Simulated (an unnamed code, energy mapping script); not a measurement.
# CrSBr: J from the energies of magnetic orders, part 3 of 3

Aim: the exchange couplings of CrSBr from the energies of a few collinear orders, and the ordering temperature that they give.

PBE with U = 3.5 eV on Cr d, ortho-atomic projectors; plane waves, U on orthogonalised atomic orbitals unless named otherwise, collinear spin, no spin–orbit coupling.

So far. Step 7 (Parallel start in cell B (6 atoms)): The run ends ferromagnetic. For each magnetic atom its energy differs from the parallel run of the first cell by 0.12 meV, an error that one common reference would have brought in. Step 8 (Order 5: compensated +−, cell B of 6 atoms): The run ends antiferromagnetic, 61.12 meV a magnetic atom above the parallel order of its cell.

## 9. Parallel start in cell C (12 atoms)

The parallel order again, as the reference for this cell.

Contents of input.yaml:

```yaml
crystal:
  lattice:
    - [-3.54045614, 0.0, 0.0]
    - [0.0, -9.5109437, 0.0]
    - [0.0, 4.75547185, 8.39404235]
  atoms:
    - { symbol: Cr, position: [0.5, 0.9393717, 0.8787434], spin: 3.0 }
    - { symbol: Cr, position: [0.5, 0.4393717, 0.8787434], spin: 3.0 }
    - { symbol: Cr, position: [0.0, 0.3106283, 0.1212566], spin: 3.0 }
    - { symbol: Cr, position: [0.0, 0.8106283, 0.1212566], spin: 3.0 }
    - { symbol: S, position: [0.5, 0.714750715, 0.92950143] }
    - { symbol: S, position: [0.5, 0.214750715, 0.92950143] }
    - { symbol: S, position: [0.0, 0.535249285, 0.07049857] }
    - { symbol: S, position: [0.0, 0.035249285, 0.07049857] }
    - { symbol: Br, position: [0.0, 0.83297893, 0.66595786] }
    - { symbol: Br, position: [0.0, 0.33297893, 0.66595786] }
    - { symbol: Br, position: [0.5, 0.41702107, 0.33404214] }
    - { symbol: Br, position: [0.5, 0.91702107, 0.33404214] }
magnetization:
  spin_polarized: true
kpoints:
  mp_grid: { grid: [7, 3, 3] }
hamiltonian:
  xc: pbe
  hubbard:
    sites:
      - { species: Cr, l: d, u_eff: 3.5 }
      - { site: 0, l: d, u_eff: 3.5, starting_ns: [{ spin: up, occupation_matrix: cr1_major }, { spin: down, occupation_matrix: cr1_minor }] }
      - { site: 1, l: d, u_eff: 3.5, starting_ns: [{ spin: up, occupation_matrix: cr1_major }, { spin: down, occupation_matrix: cr1_minor }] }
      - { site: 2, l: d, u_eff: 3.5, starting_ns: [{ spin: up, occupation_matrix: cr2_major }, { spin: down, occupation_matrix: cr2_minor }] }
      - { site: 3, l: d, u_eff: 3.5, starting_ns: [{ spin: up, occupation_matrix: cr2_major }, { spin: down, occupation_matrix: cr2_minor }] }
    projectors: ortho-atomic
    occupation_matrices:
      cr1_major:
        matrix:
          - [0.863, 0.0, 0.0, -0.213, 0.0]
          - [0.0, 0.536, 0.0, 0.0, 0.0]
          - [0.0, 0.0, 0.981, 0.0, 0.0]
          - [-0.213, 0.0, 0.0, 0.623, 0.0]
          - [0.0, 0.0, 0.0, 0.0, 0.988]
      cr1_minor:
        matrix:
          - [0.103, 0.0, 0.0, 0.078, 0.0]
          - [0.0, 0.256, 0.0, 0.0, 0.0]
          - [0.0, 0.0, 0.061, 0.0, 0.0]
          - [0.078, 0.0, 0.0, 0.203, 0.0]
          - [0.0, 0.0, 0.0, 0.0, 0.061]
      cr2_major:
        matrix:
          - [0.863, 0.0, 0.0, -0.213, 0.0]
          - [0.0, 0.536, 0.0, 0.0, 0.0]
          - [0.0, 0.0, 0.981, 0.0, 0.0]
          - [-0.213, 0.0, 0.0, 0.623, 0.0]
          - [0.0, 0.0, 0.0, 0.0, 0.988]
      cr2_minor:
        matrix:
          - [0.103, 0.0, 0.0, 0.078, 0.0]
          - [0.0, 0.256, 0.0, 0.0, 0.0]
          - [0.0, 0.0, 0.061, 0.0, 0.0]
          - [0.078, 0.0, 0.0, 0.203, 0.0]
          - [0.0, 0.0, 0.0, 0.0, 0.061]
scf:
  occupations: { method: fermi_dirac, width: 0.05 }
output:
  eigenvalues: true
```

On the command line:

```bash
$ dft run input.yaml --threads 4 --pin off --max-ram 14336MiB --backend cpu --events-out ev --progress --plain --runs-dir out
```

Numbers of over 12 decimals in the logs are rounded to 6 here.

Output:

```text
[...]
Crystal: 12 atoms, lattice volume = 282.653 Å³
Basis set: ecut = 420 eV, 5477 PW (Γ)
Bands: 72, of which v1, the nominal top of the filled ones, is band 54 counted from 1 (53 counted from 0)
Symmetry: 16 space group operations
[...]
k-points: 16 of 63
[...]
Starting moments: Σ|m| = 12 μB on 4 of 12 sites
[...]
k-point 0 ↑: bands = [... 50 lower, 3.7976, 3.7976, 4.4401, 4.4401, 4.4418, 4.5771, 4.5771, 4.6360, ... 14 higher]
  k-point 1 ↑: bands = [... 50 lower, 3.8873, 3.8873, 4.1547, 4.3975, 4.3975, 4.4400, 4.4400, 4.8229, ... 14 higher]
  k-point 2 ↑: bands = [... 50 lower, 3.7286, 3.9104, 4.0514, 4.1832, 4.2547, 4.2975, 4.7146, 4.7487, ... 14 higher]
  k-point 15 ↓: bands = [... 50 lower, 8.2468, 8.2504, 8.7680, 8.7843, 8.9441, 8.9752, 9.0016, 9.0164, ... 14 higher]
Occupation matrices written to <dir>
[key lines of the parts left out:]
SCF converged after 18 iterations
Magnetization: 12.0000 μB (60.0000 up, 48.0000 down)
Free energy (F): -28253.018810 eV
Fermi energy:    5.401714 eV
```

It took 27 s on 4 threads of Arm Neoverse V1, shared host; peak memory 1.1 GiB.

The run ends ferromagnetic. For each magnetic atom its energy differs from the parallel run of the first cell by 0.11 meV, an error that one common reference would have brought in.

## 10. Order 7: compensated +−+−, cell C of 12 atoms

This order reverses 0 of the 2 neighbours at 3.54 Å, 2 of the 4 neighbours at 3.60 Å and 2 of the 2 neighbours at 4.75 Å, counted for an average magnetic atom.

Edit input.yaml of step 9 so:

```diff
@@ -7,5 +7,5 @@
     - { symbol: Cr, position: [0.5, 0.9393717, 0.8787434], spin: 3.0 }
-    - { symbol: Cr, position: [0.5, 0.4393717, 0.8787434], spin: 3.0 }
+    - { symbol: Cr, position: [0.5, 0.4393717, 0.8787434], spin: -3.0 }
     - { symbol: Cr, position: [0.0, 0.3106283, 0.1212566], spin: 3.0 }
-    - { symbol: Cr, position: [0.0, 0.8106283, 0.1212566], spin: 3.0 }
+    - { symbol: Cr, position: [0.0, 0.8106283, 0.1212566], spin: -3.0 }
     - { symbol: S, position: [0.5, 0.714750715, 0.92950143] }
@@ -28,5 +28,5 @@
       - { site: 0, l: d, u_eff: 3.5, starting_ns: [{ spin: up, occupation_matrix: cr1_major }, { spin: down, occupation_matrix: cr1_minor }] }
-      - { site: 1, l: d, u_eff: 3.5, starting_ns: [{ spin: up, occupation_matrix: cr1_major }, { spin: down, occupation_matrix: cr1_minor }] }
+      - { site: 1, l: d, u_eff: 3.5, starting_ns: [{ spin: up, occupation_matrix: cr1_minor }, { spin: down, occupation_matrix: cr1_major }] }
       - { site: 2, l: d, u_eff: 3.5, starting_ns: [{ spin: up, occupation_matrix: cr2_major }, { spin: down, occupation_matrix: cr2_minor }] }
-      - { site: 3, l: d, u_eff: 3.5, starting_ns: [{ spin: up, occupation_matrix: cr2_major }, { spin: down, occupation_matrix: cr2_minor }] }
+      - { site: 3, l: d, u_eff: 3.5, starting_ns: [{ spin: up, occupation_matrix: cr2_minor }, { spin: down, occupation_matrix: cr2_major }] }
     projectors: ortho-atomic
```

Output:

```text
[...]
Crystal: 12 atoms, lattice volume = 282.653 Å³
Basis set: ecut = 420 eV, 5477 PW (Γ)
Bands: 72, of which v1, the nominal top of the filled ones, is band 54 counted from 1 (53 counted from 0)
Symmetry: 4 space group operations
[...]
k-points: 20 of 63
[...]
Starting moments: Σ|m| = 12 μB on 4 of 12 sites
[...]
k-point 0 ↑: bands = [... 50 lower, 4.5215, 4.6443, 4.9362, 5.0010, 6.5138, 6.5565, 7.2388, 7.3391, ... 14 higher]
  k-point 1 ↑: bands = [... 50 lower, 4.3286, 4.5651, 4.8788, 4.9058, 6.4890, 6.6258, 7.2735, 7.3286, ... 14 higher]
  k-point 2 ↑: bands = [... 50 lower, 4.5075, 4.6168, 4.7087, 4.8556, 6.4552, 7.1637, 7.2526, 7.3392, ... 14 higher]
  k-point 19 ↓: bands = [... 50 lower, 3.8465, 3.9514, 4.2179, 4.3634, 6.5976, 6.7036, 7.0669, 7.1464, ... 14 higher]
Occupation matrices written to <dir>
[key lines of the parts left out:]
SCF converged after 16 iterations
Magnetization: 0.0000 μB (54.0000 up, 54.0000 down)
Free energy (F): -28252.862111 eV
Fermi energy:    5.687455 eV
```

It took 17 s on 4 threads; peak memory 1.3 GiB.

The run ends antiferromagnetic, 39.15 meV a magnetic atom above the parallel order of its cell.

## 11. Order 8: uncompensated +++−, cell C of 12 atoms

This order reverses 0 of the 2 neighbours at 3.54 Å, 2 of the 4 neighbours at 3.60 Å and 1 of the 2 neighbours at 4.75 Å, counted for an average magnetic atom.

Edit input.yaml of step 10 so:

```diff
@@ -7,3 +7,3 @@
     - { symbol: Cr, position: [0.5, 0.9393717, 0.8787434], spin: 3.0 }
-    - { symbol: Cr, position: [0.5, 0.4393717, 0.8787434], spin: -3.0 }
+    - { symbol: Cr, position: [0.5, 0.4393717, 0.8787434], spin: 3.0 }
     - { symbol: Cr, position: [0.0, 0.3106283, 0.1212566], spin: 3.0 }
@@ -28,3 +28,3 @@
       - { site: 0, l: d, u_eff: 3.5, starting_ns: [{ spin: up, occupation_matrix: cr1_major }, { spin: down, occupation_matrix: cr1_minor }] }
-      - { site: 1, l: d, u_eff: 3.5, starting_ns: [{ spin: up, occupation_matrix: cr1_minor }, { spin: down, occupation_matrix: cr1_major }] }
+      - { site: 1, l: d, u_eff: 3.5, starting_ns: [{ spin: up, occupation_matrix: cr1_major }, { spin: down, occupation_matrix: cr1_minor }] }
       - { site: 2, l: d, u_eff: 3.5, starting_ns: [{ spin: up, occupation_matrix: cr2_major }, { spin: down, occupation_matrix: cr2_minor }] }
```

Output:

```text
[...]
Crystal: 12 atoms, lattice volume = 282.653 Å³
Basis set: ecut = 420 eV, 5477 PW (Γ)
Bands: 72, of which v1, the nominal top of the filled ones, is band 54 counted from 1 (53 counted from 0)
Symmetry: 4 space group operations
[...]
k-points: 16 of 63 (time reversal used)
[...]
Starting moments: Σ|m| = 12 μB on 4 of 12 sites
[...]
k-point 0 ↑: bands = [... 50 lower, 4.4122, 4.4556, 4.4566, 4.5672, 4.6124, 4.9485, 5.0870, 5.8415, ... 14 higher]
  k-point 1 ↑: bands = [... 50 lower, 4.2078, 4.2672, 4.3778, 4.4555, 4.6898, 4.8836, 4.9913, 5.8119, ... 14 higher]
  k-point 2 ↑: bands = [... 50 lower, 4.1070, 4.2585, 4.3295, 4.6387, 4.6500, 4.7663, 4.8834, 6.3347, ... 14 higher]
  k-point 15 ↓: bands = [... 50 lower, 4.2999, 6.6373, 7.0358, 8.0286, 8.4164, 8.4253, 8.6293, 8.8176, ... 14 higher]
Occupation matrices written to <dir>
[key lines of the parts left out:]
SCF converged after 24 iterations
Magnetization: 6.0000 μB (57.0000 up, 51.0000 down)
Free energy (F): -28252.878835 eV
Fermi energy:    5.398311 eV
```

It took 51 s on 4 threads; peak memory 1.1 GiB; 3.3 min of CPU time.

The run ends ferrimagnetic, 34.98 meV a magnetic atom above the parallel order of its cell.

## 12. Mapping onto a Heisenberg model

Each energy difference is a sum of couplings weighted by the pairs that the order reverses. A few near shells are fitted to the differences by least squares. Energies are those extrapolated to zero occupation width, not the free energies F.

The orders that converged (zero: parallel moments in the same cell):

```
                       order  atoms  energy (meV a magnetic atom)  moments (μB)  moments kept as typed  opposed neighbours at 3.54, 3.60, 4.75 Å
          parallel in cell A     12                          0.00          2.94                    yes                                   0, 0, 0
  compensated +−+− in cell A     12                         58.90          2.88                    yes                                   2, 2, 0
uncompensated +++− in cell A     12                         44.69  2.85 to 2.91                    yes                                   1, 2, 0
          parallel in cell B      6                          0.00          2.94                    yes                                   0, 0, 0
    compensated +− in cell B      6                         61.12          2.89                    yes                                   0, 4, 0
          parallel in cell C     12                          0.00          2.94                    yes                                   0, 0, 0
  compensated +−+− in cell C     12                         39.15          2.93                    yes                                   0, 2, 2
uncompensated +++− in cell C     12                         34.98  2.90 to 2.96                    yes                                   0, 2, 1
```

The Heisenberg fit (each pair counts twice, positive J is ferromagnetic):

```
 pair  distance (Å)  neighbours  J (meV)
Cr–Cr          3.54           2     7.08
Cr–Cr          3.60           4     7.64
Cr–Cr          4.75           2     2.16
```

These orders cannot tell some unfitted shells from fitted ones: the value at 3.54 Å holds J(3.54) + 2 J(5.93), the value at 3.60 Å holds J(3.60) + J(6.16) + J(7.02) and the value at 4.75 Å holds J(4.75) + 2 J(5.93); other unfitted shells add to the values wholly or in part. No temperature is drawn.

## 13. What came out

| Item | Value |
| --- | --- |
| lowest order tried | parallel |
| largest fitted value (a combination of shells), Cr–Cr at 3.60 Å | 7.64 meV |

In words: Of the orders tried, CrSBr prefers parallel moments under PBE+U (3.5 eV). How the layers stack magnetically is not fixed by these couplings. The largest fitted value is 7.6 meV, at 3.60 Å. It is a combination of shells that these orders cannot split, so neither its size nor its sign can be laid on that pair alone. The orders also reverse pairs at 5.93, 6.16 and 7.02 Å, which are not fitted, so the fitted values hold their part too. No fitted order reverses the pairs at 7.08 Å, so their coupling is unknown and is set to zero in the model. The 5 differences hold only 3 independent equations for a pair model, so the fit of 3 couplings has none to spare and its small miss tests the pair form alone. In the fitted orders moments change by up to 3.2 % against the parallel run of the same cell, so their size stays put. With a near shell that the orders cannot separate, no temperature is given.

[Logs and program files are shortened in this print: banners, set-up blocks, solver, clock and traceback lines can be left out without a mark of their own.]

[Logs are printed without paths, hosts, clocks, repeated set-up lines and the standing remarks that a program may print on its own settings, such as how far it seeks lower states.]

[Hosts, paths, dates, database ids (printed as entryN), source tags and the programs' standing remarks are cut or masked in the printed files.]

[Where a cell is said to come from a database of computed structures, the database is the Materials Project.]
